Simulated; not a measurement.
# Al_H (0) in a 64-atom cell of AlH3 (Fd-3m), part 2 of 2

Wanted: the geometry of Al_H at charge 0 in AlH3 (Fd-3m), and the states that it brings. We take a cell of 64 host atoms with 1 H taken out and 1 Al put in.

Plane-wave PAW DFT, PBEsol; relaxation and single points of a defect supercell.

So far: Starting point; Relaxing the atoms, PBEsol.

### Step 3. Single point

Level of this step: plane-wave PAW DFT, PBEsol; single point of a neutral defect supercell on the structure relaxed with PBEsol.

Defect states can disperse in a cell of this size, so the energy is taken again at a 2×2×2 shifted mesh, on the relaxed structure. This run also reports how far each state near the gap is spread.

The sampling is now a 2×2×2 shifted mesh.

q0.point/input.yaml reads:

```yaml
crystal:
  checkpoint: "../q0.relax.run"
  host: checkpoint
basis:
  ecutwfc: 420
  xc_grid: 2
hamiltonian:
  xc: pbesol
kpoints:
  mp_grid: { grid: [2, 2, 2], shift: [0.5, 0.5, 0.5] }
scf:
  occupations: { method: fermi_dirac, width: 0.01 }
  max_iter: 80
output:
  forces: true
  eigenvalues: true
  charged_corrections:
    epsilon: 3.61
    static_epsilon: 7.73
    defect_position: [0.5, 0.696701, 0.5]
  eigenstates: { localisation: true }
  populations: true
  band_densities: [{ bands: [v1, v1] }, { bands: [c1, c1] }]
  write_density: true
  write_potential: true
  volumetric_format: npy
checkpoint:
  read: "../q0.relax.run"
  write: "../q0.point.run"
  compress: false
  write_wavefunctions: false
  write_every: 100000
```

Run with:

```sh
$ dft run input.yaml --threads 4 --pin off --max-ram 7536MiB --backend cpu --events-out ev --progress --plain --runs-dir out
```

Numbers of over 12 decimals in the logs are rounded to 6 here.

What it wrote:

```text
[...]
crystal.checkpoint: the structure is that of <dir>, a `relax` run, at its step 16: its result, under pbesol at a charge of 0 e; 64 atoms read, 0 with a starting moment; crystal.structure_sha256 for this input is
[...]
Crystal: 64 atoms, lattice volume = 734.122 Å³
Basis set: ecut = 420 eV, 14363 PW (Γ), exchange–correlation on 128×128×128 points (8 copies of the dense FFT grid, shifted against one another)
Bands: 113, of which v1, the nominal top of the filled ones, is band 49 counted from 1 (48 counted from 0)
Symmetry: 1 space group operations
[...]
k-points: 4 of 8 (time reversal used)
[...]
iter 1 solved again at ethr=7.02e-6 eV; its pass at ethr=3.10e-3 eV (dr2=6.88e-3 eV) is discarded
[...]
SCF iter   6: F=-9650.008256 eV  HF=-9650.008256 eV  |F-HF|=1.01e-8  |Δ(HF+E_count)|=   2.70e-7  Δρ=1.04e-6  dr2=1.99e-8  ethr=1.02e-10  ⟨swp⟩=13.5  Hψ=2861  notcnv=0
SCF 1 converged in 6 iterations: F = -9650.008256 eV  dr2 = 1.99e-8
[...]
WARN: The input density's exchange-correlation potential varies sharply where the density is thin. Do not read a vacuum level from v_tot or v_xc, or from such a field of the output density. [...]
SCF converged after 6 iterations
Free energy (F): -9650.008256 eV
[...]
Internal energy: -9650.008256 eV  (E = F + TS)
E sigma→0 (E₀):  -9650.008256 eV
Fermi energy:    2.161252 eV
[...]
--- Forces (eV/Å), atoms counted from 1 ---
  atom   1  Al     0.01810547     0.00040346     0.00294331
  atom   2  Al    -0.01527487    -0.01276446    -0.00050745
  [... 3 atoms left out ...]
  atom   6  Al     0.04738545    -0.00322600     0.04603728
  [... 9 atoms left out ...]
  atom  16  Al    -0.02177593     0.01749814    -0.02187213
  [... 3 atoms left out ...]
  atom  20  H     -0.02312196     0.00807121    -0.01102349
  [... 3 atoms left out ...]
  atom  24  H      0.01832362     0.00126586    -0.01227312
  [... 7 atoms left out ...]
  atom  32  Al     0.06882184    -0.03775438     0.06802526
  [... 7 atoms left out ...]
  atom  40  H     -0.01229079     0.00180828     0.01920691
  [... 1 atom left out ...]
  atom  42  H     -0.01435605     0.00761032     0.00495292
  [... 5 atoms left out ...]
  atom  48  H     -0.02696563    -0.01694952     0.01643513
  [... 9 atoms left out ...]
  atom  58  H      0.00455404     0.00784370    -0.01513589
  [... 5 atoms left out ...]
  atom  64  H      0.01652267    -0.01609503    -0.02584609
  max |Σ_I F_I| component: 3.90e-5 eV/Å
--- Band table (eV) ---
[...]
[... further k-points left out ...]
--- Löwdin populations: 64 sites ---
  site symbol       q [e]
     0     Al      2.3126
     1     Al      2.3314
  [... 3 atoms left out ...]
     5     Al      2.4896
  [... 9 atoms left out ...]
    15     Al      2.5359
  [... 3 atoms left out ...]
    19      H      1.1797
  [... 3 atoms left out ...]
    23      H      1.1894
  [... 7 atoms left out ...]
    31     Al      2.8173
  [... 7 atoms left out ...]
    39      H      1.1895
  [... 1 atom left out ...]
    41      H      1.1637
  [... 5 atoms left out ...]
    47      H      1.1900
  [... 9 atoms left out ...]
    57      H      1.1637
  [... 5 atoms left out ...]
    63      H      1.1900
  spilling = 0.013632 (of n_electrons = 98.000000)
--- Band densities, each state counted as filled ---
  window                                       electrons  max residual (eV)  cut levels
  bands: [v1, v1]                               2.000000             3.1e-9           0
  bands: [c1, c1]                               2.000000             3.4e-4           0
```

The job ended after 20 s (4 threads of Arm Neoverse V1, shared host; peak memory 1.7 GiB).

Under PBEsol at a 2×2×2 shifted mesh the largest force component on this structure is 0.07 eV/Å.

States next to the filling edge at the first k-point, on the run's own zero (eigenstates.tsv). The participation number counts the atoms that a state is spread over, of 64; bands count from 0.

```tsv
spin	band	energy (eV)	occupation	participation	largest share on	share
both	43	-0.858	2.00	37.4	H22	0.05
both	44	-0.795	2.00	35.1	H30	0.07
both	45	-0.566	2.00	37.0	H53	0.06
both	46	-0.416	2.00	38.1	H44	0.03
both	47	0.065	2.00	10.2	Al32	0.28
both	48	1.037	2.00	9.8	Al32	0.26
both	49	3.304	0.00	47.4	Al32	0.06
both	50	3.426	0.00	48.4	Al32	0.05
both	51	3.491	0.00	48.8	Al32	0.05
both	52	3.608	0.00	34.9	Al32	0.10
both	53	3.724	0.00	38.4	Al32	0.07
```

Under PBEsol at the first k-point of a 2×2×2 shifted mesh, the highest filled state is spread over 10 of 64 atoms, and the lowest empty one, 2.27 eV above it, is spread over 47 of 64 atoms.

Löwdin populations of the atoms near the centre, and their excess over far atoms of the same element, which can also hold differences between inequivalent host sites (the log counts sites from 0):

```tsv
atom	distance from the centre (Å)	electrons	excess
Al16	1.54	2.536	0.218
Al32	1.64	2.817	0.499
Al6	1.68	2.490	0.171
H58	2.15	1.164	-0.037
H42	2.16	1.164	-0.037
H48	2.34	1.190	-0.010
H64	2.35	1.190	-0.010
H40	2.54	1.189	-0.011
```

Smooth density of the highest filled band in the bc plane at fractional x = 0.500, through the centre, with atoms of H and Al within 0.45 Å of it.

Values in Å⁻³, 13 rows by 16 columns, each cell a mean:
```
0.00 0.00 0.00 0.00 0.00 0.00 0.00 0.00 0.00 0.00 0.00 0.00 0.00 0.00 0.00 0.00
0.01 0.00 0.00 0.00 0.00 0.00 0.00 0.00 0.00 0.00 0.00 0.00 0.00 0.00 0.00 0.00
0.01 0.00 0.00 0.00 0.00 0.00 0.00 0.01 0.00 0.00 0.00 0.00 0.00 0.00 0.00 0.01
0.00 0.00 0.00 0.00 0.00 0.00 0.01 0.03 0.03 0.00 0.00 0.00 0.00 0.00 0.00 0.00
0.01 0.00 0.00 0.00 0.00 0.00 0.01 0.02 0.01 0.01 0.02 0.01 0.00 0.00 0.01 0.01
0.03 0.01 0.00 0.00 0.01 0.01 0.00 0.00 0.01 0.05 0.09 0.06 0.02 0.01 0.04 0.05
0.05 0.01 0.00 0.01 0.02 0.02 0.00 0.00 0.02 0.09 0.13 0.09 0.03 0.01 0.03 0.08
0.04 0.01 0.00 0.00 0.00 0.00 0.00 0.00 0.01 0.06 0.09 0.06 0.02 0.01 0.05 0.08
0.02 0.00 0.00 0.00 0.00 0.00 0.01 0.03 0.01 0.01 0.03 0.02 0.00 0.02 0.04 0.04
0.00 0.00 0.00 0.00 0.00 0.00 0.01 0.04 0.02 0.00 0.00 0.00 0.00 0.01 0.01 0.00
0.03 0.01 0.00 0.00 0.00 0.00 0.00 0.01 0.00 0.00 0.00 0.00 0.00 0.00 0.00 0.01
0.01 0.01 0.00 0.00 0.00 0.00 0.00 0.00 0.00 0.00 0.00 0.00 0.00 0.00 0.00 0.01
0.00 0.00 0.00 0.00 0.00 0.00 0.00 0.00 0.00 0.00 0.00 0.00 0.00 0.00 0.00 0.00
```
Columns run along b (9.0 Å), rows up along c (9.0 Å). Atoms in or near the plane, at fractional coordinates: H at (0.99, 0.81), H at (0.48, 0.29), H at (0.01, 0.19), H at (0.49, 0.70), H at (0.30, 0.50), H at (0.80, 0.01), H at (0.20, 0.00), Al at (0.87, 0.47), H at (0.77, 0.28), H at (0.75, 0.75).

Smooth density of the lowest empty band in the bc plane at fractional x = 0.500, through the centre, with atoms of H and Al within 0.45 Å of it.

Values in units of 1e-2 Å⁻³, 13 rows by 16 columns, each cell a mean:
```
0.1 0.1 0.1 0.1 0.0 0.0 0.0 0.0 0.0 0.0 0.1 0.2 0.5 0.6 0.3 0.1
0.2 0.3 0.3 0.1 0.0 0.1 0.1 0.1 0.0 0.0 0.1 0.3 0.7 0.8 0.4 0.1
0.4 0.3 0.2 0.2 0.1 0.1 0.2 0.2 0.1 0.0 0.1 0.2 0.4 0.5 0.4 0.3
0.3 0.2 0.1 0.2 0.2 0.3 0.5 0.6 0.2 0.1 0.2 0.1 0.2 0.4 0.5 0.4
0.4 0.2 0.1 0.1 0.2 0.3 0.3 0.3 0.3 0.5 0.6 0.6 0.8 1.1 1.2 0.8
0.4 0.1 0.0 0.0 0.1 0.1 0.1 0.3 0.8 0.9 0.5 0.5 1.2 2.1 2.0 1.1
0.1 0.0 0.0 0.0 0.1 0.1 0.2 0.6 1.1 1.0 0.3 0.3 0.9 0.8 0.5 0.5
0.2 0.1 0.0 0.0 0.1 0.1 0.2 0.5 0.8 0.7 0.6 0.9 1.3 1.0 0.7 0.6
0.4 0.1 0.1 0.1 0.1 0.2 0.2 0.4 0.4 0.3 0.4 0.6 0.9 1.1 1.1 0.8
0.3 0.2 0.1 0.1 0.1 0.1 0.2 0.3 0.3 0.2 0.2 0.2 0.2 0.3 0.4 0.4
0.3 0.3 0.2 0.1 0.0 0.0 0.1 0.1 0.1 0.1 0.1 0.2 0.4 0.5 0.4 0.1
0.2 0.2 0.2 0.1 0.0 0.0 0.0 0.0 0.0 0.0 0.1 0.2 0.5 0.8 0.6 0.2
0.1 0.1 0.1 0.1 0.0 0.0 0.0 0.0 0.0 0.0 0.0 0.1 0.5 0.7 0.4 0.1
```
Columns run along b (9.0 Å), rows up along c (9.0 Å). Atoms in or near the plane, at fractional coordinates: H at (0.99, 0.81), H at (0.48, 0.29), H at (0.01, 0.19), H at (0.49, 0.70), H at (0.30, 0.50), H at (0.80, 0.01), H at (0.20, 0.00), Al at (0.87, 0.47), H at (0.77, 0.28), H at (0.75, 0.75).

Valence density in the bc plane at fractional x = 0.500, through the centre, with atoms of H and Al within 0.45 Å of it. It is the smooth field of the valence electrons, not physical close to the nuclei.

Values in e/Å³, 13 rows by 16 columns, each cell a mean:
```
0.1 0.2 0.5 0.7 0.2 0.0 0.0 0.0 0.0 0.0 0.0 0.1 0.4 0.5 0.2 0.1
0.4 0.2 0.2 0.1 0.1 0.0 0.0 0.0 0.0 0.0 0.0 0.1 0.1 0.1 0.2 0.4
1.0 0.2 0.1 0.2 0.2 0.1 0.0 0.1 0.1 0.0 0.1 0.2 0.3 0.2 0.2 0.8
0.2 0.1 0.1 0.3 0.3 0.1 0.2 0.7 0.8 0.2 0.1 0.3 0.3 0.1 0.1 0.2
0.0 0.0 0.0 0.1 0.1 0.1 0.2 0.5 0.6 0.2 0.2 0.2 0.1 0.1 0.1 0.1
0.1 0.0 0.0 0.1 0.3 0.4 0.2 0.1 0.2 0.2 0.2 0.2 0.2 0.2 0.2 0.1
0.1 0.0 0.0 0.1 0.9 0.9 0.2 0.1 0.1 0.2 0.3 0.2 0.2 0.1 0.1 0.2
0.1 0.0 0.0 0.1 0.2 0.3 0.2 0.2 0.2 0.2 0.2 0.2 0.2 0.2 0.1 0.2
0.1 0.0 0.0 0.1 0.1 0.1 0.2 0.7 0.6 0.2 0.1 0.2 0.3 0.2 0.1 0.1
0.4 0.1 0.1 0.3 0.3 0.1 0.2 0.7 0.6 0.1 0.1 0.2 0.4 0.2 0.1 0.3
1.2 0.3 0.1 0.2 0.2 0.1 0.0 0.1 0.1 0.0 0.0 0.1 0.1 0.1 0.2 0.6
0.3 0.2 0.2 0.2 0.1 0.0 0.0 0.0 0.0 0.0 0.0 0.1 0.2 0.2 0.2 0.2
0.1 0.2 0.6 0.9 0.2 0.0 0.0 0.0 0.0 0.0 0.0 0.1 0.8 0.9 0.3 0.1
```
Columns run along b (9.0 Å), rows up along c (9.0 Å). Atoms in or near the plane, at fractional coordinates: H at (0.99, 0.81), H at (0.48, 0.29), H at (0.01, 0.19), H at (0.49, 0.70), H at (0.30, 0.50), H at (0.80, 0.01), H at (0.20, 0.00), Al at (0.87, 0.47), H at (0.77, 0.28), H at (0.75, 0.75).

### Step 4. What came out

- charge: 0
- total moment: none, the run has no spin polarisation
- energy gained in the first finished relaxation of this state as set up: 13.85 eV, from the randomly displaced start
- largest displacement from the ideal sites: 1.64 Å
- neighbours of Al32: H 1.95, H 1.95, Al 2.64, H 2.76, H 2.76, H 2.87, Al 2.88, H 2.91, H 2.91 Å
- move of Al32 off its site: 1.64 Å
- highest filled state at the first k-point: spread over 10 of 64 atoms
- lowest empty state at the first k-point: 2.27 eV above it, spread over 47 of 64 atoms

**Reading.** At charge 0 the cell relaxes by 13.85 eV from its start (a figure that depends in part on that start) in its first finished relaxation; after the last one (PBEsol) atoms stand up to 1.64 Å from the ideal sites; at the first k-point the highest filled state is spread over 10 of 64 atoms and the lowest empty one lies 2.27 eV above it. The energy fell by 13.852 eV from the randomly displaced start; against the sites as typed, Al32 ends farthest off, by 1.64 Å, once the mean shift is taken out. Al32 ends 1.64 Å from where it was put, so the defect's name tells the start alone. What this leaves open: PBEsol makes the gap too small and tends to spread out bound carriers.

[Logs are printed without paths, hosts, clocks, repeated set-up lines and the standing remarks that a program may print on its own settings, such as how far it seeks lower states.]

[Hosts, paths, dates, database ids (printed as entryN), source tags and the programs' standing remarks are cut or masked in the printed files.]

[A defect's name tells the site on which it was built; relaxed atoms can leave that site.]

[For some hosts the program warned that the k-mesh of the response run may be too coarse for force constants and the static dielectric constant; such warnings are not shown here.]
